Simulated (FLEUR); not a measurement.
# LiVS2: parallel and opposed starts, part 3 of 4

Does LiVS2 prefer parallel or opposed moments?

FLEUR MaX-R8.1; PBE; all-electron FLAPW, Dirac cores, scalar-relativistic bands.

So far, largest spin moment in the muffin-tin sphere (μB): step 2 (run 1 (ferro +)) 1.68; step 3 (run 2 (antiferro q=(0,1/2,0) +-)) 1.56.

## 4. Start 3: antiferro q=(0,0,1/2) +-

Reversing part of the moments tests the sign of the couplings between them.

This order needs a doubled cell of 8 atoms. The mesh is halved along the doubled vector, so that both cells sample the same points. The k list default-1 (kpts.xml, not shown) is a Γ-centred 8×8×2 mesh.

Contents of inp.xml:

```
<?xml version="1.0" encoding="UTF-8" standalone="no"?>
<fleurInput fleurInputVersion="0.39">
   <comment>
      LiVS2
   </comment>
   <calculationSetup>
      <cutoffs Kmax="4.24" Gmax="12.7" GmaxXC="12.7" numbands="0"/>
      <scfLoop itmax="90" minDistance="0.00002" maxIterBroyd="15" imix="Anderson" alpha="0.05" precondParam="0.0" spinf="2.0" sdNocoIR="T"/>
      <coreElectrons ctail="T" frcor="F" kcrel="0" coretail_lmax="0"/>
      <xcFunctional name="pbe" relativisticCorrections="F"/>
      <magnetism jspins="2"/>
      <soc l_soc="F" theta="0.0" phi="0.0" spav="F"/>
      <expertModes spex="0" secvar="F"/>
      <geometryOptimization l_f="F" forcealpha="1.0" forcemix="BFGS" epsdisp="0.00001" epsforce="0.00001"/>
      <ldaU l_linMix="F" mixParam="0.05" spinf="1.0"/>
   </calculationSetup>
   <cell>
      <bzIntegration valenceElectrons="52.0" mode="hist" fermiSmearingEnergy="0.00293995">
         <kPointListSelection listName="default-1"/>
         <xi:include xmlns:xi="http://www.w3.org/2001/XInclude" href="kpts.xml"> </xi:include>
      </bzIntegration>
      <xi:include xmlns:xi="http://www.w3.org/2001/XInclude" href="sym.xml"> </xi:include>
      <bulkLattice scale="1.0">
         <bravaisMatrix>
            <row-1>    6.3878412189664822     0.0000000000000000     0.0000000000000000</row-1>
            <row-2>   -3.1939206094926900     5.5320327709778985     0.0000000000000000</row-2>
            <row-3>    0.0000000000000000     0.0000000000000000    23.1986558508145180</row-3>
         </bravaisMatrix>
      </bulkLattice>
   </cell>
   <atomSpecies>
      <species name="Lithium (Li)" element="Li" atomicNumber="3">
         <mtSphere radius="2.8" gridPoints="925" logIncrement="0.011"/>
         <atomicCutoffs lmax="10" lnonsphr="8"/>
         <electronConfig flipSpins="F">
            <coreConfig>(1s1/2)</coreConfig>
            <valenceConfig>(2s1/2)</valenceConfig>
            <stateOccupation state="(2s1/2)" spinUp="0.500000" spinDown="0.500000"/>
         </electronConfig>
         <energyParameters s="2" p="2" d="3" f="4"/>
      </species>
      <species name="Vanadium (2.002" element="V" atomicNumber="23">
         <mtSphere radius="2.71" gridPoints="895" logIncrement="0.014"/>
         <atomicCutoffs lmax="10" lnonsphr="8"/>
         <electronConfig flipSpins="F">
            <coreConfig>(1s1/2) (2s1/2) (2p1/2) (2p3/2)</coreConfig>
            <valenceConfig>(3s1/2) (3p1/2) (3p3/2) (4s1/2) (3d3/2) (3d5/2)</valenceConfig>
            <stateOccupation state="(3d3/2)" spinUp="0.701" spinDown="0.499"/>
            <stateOccupation state="(3d5/2)" spinUp="1.8" spinDown="0.0"/>
         </electronConfig>
         <energyParameters s="4" p="4" d="3" f="4"/>
         <lo type="SCLO" l="0" n="3" eDeriv="0"/>
         <lo type="SCLO" l="1" n="3" eDeriv="0"/>
      </species>
      <species name="Vanadium (-2.002" element="V" atomicNumber="23">
         <mtSphere radius="2.71" gridPoints="895" logIncrement="0.014"/>
         <atomicCutoffs lmax="10" lnonsphr="8"/>
         <electronConfig flipSpins="F">
            <coreConfig>(1s1/2) (2s1/2) (2p1/2) (2p3/2)</coreConfig>
            <valenceConfig>(3s1/2) (3p1/2) (3p3/2) (4s1/2) (3d3/2) (3d5/2)</valenceConfig>
            <stateOccupation state="(3d3/2)" spinUp="0.499" spinDown="0.701"/>
            <stateOccupation state="(3d5/2)" spinUp="0.0" spinDown="1.8"/>
         </electronConfig>
         <energyParameters s="4" p="4" d="3" f="4"/>
         <lo type="SCLO" l="0" n="3" eDeriv="0"/>
         <lo type="SCLO" l="1" n="3" eDeriv="0"/>
      </species>
      <species name="Sulfur (S)" element="S" atomicNumber="16">
         <mtSphere radius="1.77" gridPoints="585" logIncrement="0.02"/>
         <atomicCutoffs lmax="6" lnonsphr="4"/>
         <electronConfig flipSpins="F">
            <coreConfig>(1s1/2) (2s1/2) (2p1/2) (2p3/2)</coreConfig>
            <valenceConfig>(3s1/2) (3p1/2) (3p3/2)</valenceConfig>
            <stateOccupation state="(3p1/2)" spinUp="0.666667" spinDown="0.666667"/>
            <stateOccupation state="(3p3/2)" spinUp="1.333333" spinDown="1.333333"/>
         </electronConfig>
         <energyParameters s="3" p="3" d="3" f="4"/>
      </species>
   </atomSpecies>
   <atomGroups>
      <atomGroup species="Lithium (Li)">
         <relPos label="                   1">.0000000000 .0000000000 1.000/4.000</relPos>
         <relPos label="                   2">.0000000000 .0000000000 -1.000/4.000</relPos>
         <force calculate="T" relaxXYZ="TTT"/>
      </atomGroup>
      <atomGroup species="Vanadium (2.002">
         <relPos label="                   3">.0000000000 .0000000000 .0000000000</relPos>
         <force calculate="T" relaxXYZ="TTT"/>
      </atomGroup>
      <atomGroup species="Vanadium (-2.002">
         <relPos label="                   4">.0000000000 .0000000000 1.000/2.000</relPos>
         <force calculate="T" relaxXYZ="TTT"/>
      </atomGroup>
      <atomGroup species="Sulfur (S)">
         <relPos label="                   5">1.000/3.000 -1.000/3.000 .1175000000</relPos>
         <relPos label="                   8">-1.000/3.000 1.000/3.000 -.1175000000</relPos>
         <force calculate="T" relaxXYZ="TTT"/>
      </atomGroup>
      <atomGroup species="Sulfur (S)">
         <relPos label="                   6">1.000/3.000 -1.000/3.000 -.3825000000</relPos>
         <relPos label="                   7">-1.000/3.000 1.000/3.000 .3825000000</relPos>
         <force calculate="T" relaxXYZ="TTT"/>
      </atomGroup>
   </atomGroups>
   <output dos="F" band="F" slice="F">
      <bandDOS minEnergy="-.5*Htr" maxEnergy="0.5*Htr" sigma="0.015" storeEVData="T"/>
      <plotting iplot="0" polar="F">
         <plot TwoD="T" vec1="  1.0  0.0  0.0" vec2="  0.0  1.0  0.0" vec3="  0.0  0.0  1.0" zero="  0.0  0.0  0.0" file="plot"/>
      </plotting>
      <moessbauerParams electricFieldGradient="F" isomerShift="F" coreHyperfine="F" valenceHyperfine="F"/>
   </output>
</fleurInput>
```

Contents of crystal.txt:

```
LiVS2
&input film=F cartesian=F /
3.38029999999  0.00000000000  0.00000000000
-1.69015000000  2.92742567241  0.00000000000
0.00000000000  0.00000000000  12.27620000000
1.8897261246
1.0 1.0 1.0

8
3 0.00000000000  0.00000000000  0.25000000000
3 0.00000000000  0.00000000000  0.75000000000
23 0.00000000000  0.00000000000  0.00000000000 : 2.002
23 0.00000000000  0.00000000000  0.50000000000 : -2.002
16 0.33333333333  0.66666666667  0.11750000000
16 0.33333333333  0.66666666667  0.61750000000
16 0.66666666667  0.33333333333  0.38250000000
16 0.66666666667  0.33333333333  0.88250000000

&kpt div1=8 div2=8 div3=2 gamma=T /
```

Launch:

```
OMP_NUM_THREADS=1 inpgen -f crystal.txt > inpgen.log  # inp.xml is then edited as shown
OMP_NUM_THREADS=1 mpirun -n 4 fleur_MPI > fleur.log
```

What it wrote:

```text
[banner, memory and clock lines left out]
Welcome to FLEUR        (www.flapw.de)
      MaX-Release 8.1          (www.max-centre.eu)

 ========== k-point set info ==========
 Selected k-point list: default-1
 k-point list type: mesh
 8 x 8 x 2
 Number of k points: 20

 [... set-up left out ...]
 Iteration:     1   Distance:      10.62115624 me/bohr^3
Nuclear radius smaller than smallest radial mesh point for atom type 1 -- skipping its core isomer shift
 Iteration:     2   Distance:       9.27148116 me/bohr^3
[...]
<sumOfEigenvalues value="    -2001.5384490420">
               <coreElectrons value="-1982.3701090658"/>
               <valenceElectrons value="-19.1683399762"/>
            </sumOfEigenvalues>
         [... left out ...]
            <freeEnergy value="-3510.7973144285"/>
            <extrapolationTo0K value="-3510.7945204738"/>
         </totalEnergy>
         <densityConvergence units="me/bohr^3">
            <chargeDensity spin="1" distance="0.0000112032"/>
            <chargeDensity spin="2" distance="0.0000143627"/>
            <overallChargeDensity distance="0.0000186244"/>
            <spinDensity distance="0.0000177969"/>
         </densityConvergence>
      </iteration>
```

Run time: 2 min. Hardware: 4 MPI ranks of Intel Xeon 6975P-C (Granite Rapids), shared host; peak memory 0.64 GiB; 8 min of CPU time.

Spin moment in the muffin-tin sphere by atom:

```tsv
atom	spin moment in the muffin-tin sphere (μB)
Li1	0.00
Li2	0.00
V3	1.60
V4	-1.60
S5	-0.01
S6	0.01
S7	0.01
S8	-0.01
```

Read from the output:

* free energy: -95533.6618 eV
* program's band gap on this mesh (in a metal only a level spacing): 0.001715 eV
* magnetization: 0 μB
* final state: antiferromagnetic

It lies 4.06 meV a seeded atom over the first start, and its largest moment is 1.60 μB against 1.68 μB.

## 5. Start 4: antiferro q=(0,1/2,1/2) +-

Reversing part of the moments tests the sign of the couplings between them.

This order needs a doubled cell of 8 atoms. Its mesh is not equivalent to the first one. The k list default-1 (kpts.xml, not shown) is a Γ-centred 8×4×4 mesh.

inp.xml, as its differences from that of step 4:

```diff
@@ -24,5 +24,5 @@
          <bravaisMatrix>
-            <row-1>    6.3878412189664822     0.0000000000000000     0.0000000000000000</row-1>
-            <row-2>   -3.1939206094926900     5.5320327709778985     0.0000000000000000</row-2>
-            <row-3>    0.0000000000000000     0.0000000000000000    23.1986558508145180</row-3>
+            <row-1>    6.3878412189853799     0.0000000000000000     0.0000000000000000</row-1>
+            <row-2>   -6.3878412189853799    11.0640655419180014     0.0000000000000000</row-2>
+            <row-3>   -3.1939206094926900     5.5320327709590007    11.5993279254072590</row-3>
          </bravaisMatrix>
@@ -81,4 +81,4 @@
       <atomGroup species="Lithium (Li)">
-         <relPos label="                   1">.0000000000 .0000000000 1.000/4.000</relPos>
-         <relPos label="                   2">.0000000000 .0000000000 -1.000/4.000</relPos>
+         <relPos label="                   1">.0000000000 -1.000/4.000 1.000/2.000</relPos>
+         <relPos label="                   2">.0000000000 1.000/4.000 1.000/2.000</relPos>
          <force calculate="T" relaxXYZ="TTT"/>
@@ -90,3 +90,3 @@
       <atomGroup species="Vanadium (-2.002">
-         <relPos label="                   4">.0000000000 .0000000000 1.000/2.000</relPos>
+         <relPos label="                   4">.0000000000 1.000/2.000 .0000000000</relPos>
          <force calculate="T" relaxXYZ="TTT"/>
@@ -94,4 +94,4 @@
       <atomGroup species="Sulfur (S)">
-         <relPos label="                   5">1.000/3.000 -1.000/3.000 .1175000000</relPos>
-         <relPos label="                   8">-1.000/3.000 1.000/3.000 -.1175000000</relPos>
+         <relPos label="                   5">1.000/3.000 .2158333334 .2350000000</relPos>
+         <relPos label="                   7">-1.000/3.000 -.2158333334 -.2350000000</relPos>
          <force calculate="T" relaxXYZ="TTT"/>
@@ -99,4 +99,4 @@
       <atomGroup species="Sulfur (S)">
-         <relPos label="                   6">1.000/3.000 -1.000/3.000 -.3825000000</relPos>
-         <relPos label="                   7">-1.000/3.000 1.000/3.000 .3825000000</relPos>
+         <relPos label="                   6">1.000/3.000 -.2841666666 .2350000000</relPos>
+         <relPos label="                   8">-1.000/3.000 .2841666666 -.2350000000</relPos>
          <force calculate="T" relaxXYZ="TTT"/>
```

Contents of crystal.txt:

```
LiVS2
&input film=F cartesian=F /
3.38030000000  0.00000000000  0.00000000000
-3.38030000000  5.85485134480  0.00000000000
-1.69015000000  2.92742567240  6.13810000000
1.8897261246
1.0 1.0 1.0

8
3 0.00000000000  0.75000000000  0.50000000000
3 0.00000000000  0.25000000000  0.50000000000
23 0.00000000000  0.00000000000  0.00000000000 : 2.002
23 0.00000000000  0.50000000000  0.00000000000 : -2.002
16 0.33333333340  0.21583333340  0.23500000000
16 0.33333333340  0.71583333340  0.23500000000
16 0.66666666660  0.78416666660  0.76500000000
16 0.66666666660  0.28416666660  0.76500000000

&kpt div1=8 div2=4 div3=4 gamma=T /
```

What it wrote:

```text
[banner, memory and clock lines left out]
Welcome to FLEUR        (www.flapw.de)
      MaX-Release 8.1          (www.max-centre.eu)

 ========== k-point set info ==========
 Selected k-point list: default-1
 k-point list type: mesh
 8 x 4 x 4
 Number of k points: 68

 [... set-up left out ...]
 Iteration:     1   Distance:      10.80904744 me/bohr^3
Nuclear radius smaller than smallest radial mesh point for atom type 1 -- skipping its core isomer shift
 Iteration:     2   Distance:       9.47835003 me/bohr^3
[...]
<sumOfEigenvalues value="    -2001.6236800582">
               <coreElectrons value="-1982.4359356050"/>
               <valenceElectrons value="-19.1877444531"/>
            </sumOfEigenvalues>
         [... left out ...]
            <freeEnergy value="-3510.8051141949"/>
            <extrapolationTo0K value="-3510.8030595546"/>
         </totalEnergy>
         <densityConvergence units="me/bohr^3">
            <chargeDensity spin="1" distance="0.0000033022"/>
            <chargeDensity spin="2" distance="0.0000033525"/>
            <overallChargeDensity distance="0.0000061060"/>
            <spinDensity distance="0.0000026467"/>
         </densityConvergence>
      </iteration>
```

It took 6.5 min on 4 MPI ranks; peak memory 1.1 GiB.

This step gave:

| Quantity | Value |
| --- | --- |
| free energy | -95533.8740 eV |
| program's band gap on this mesh (in a metal only a level spacing) | 0.004770 eV |
| magnetization | 0 μB |
| final state | antiferromagnetic |
| largest moment | 1.556 μB |

It lies 102 meV a seeded atom under the first start, and its largest moment is 1.56 μB against 1.68 μB.

(Continued in part 4 of 4.)

[Logs and program files are shortened in this print: banners, set-up blocks, solver, clock and traceback lines can be left out without a mark of their own.]

[Logs are printed without paths, hosts, clocks, repeated set-up lines and the standing remarks that a program may print on its own settings, such as how far it seeks lower states.]

[Hosts, paths, dates, database ids (printed as entryN), source tags and the programs' standing remarks are cut or masked in the printed files.]

[Where a cell is said to come from a database of computed structures, the database is the Materials Project.]
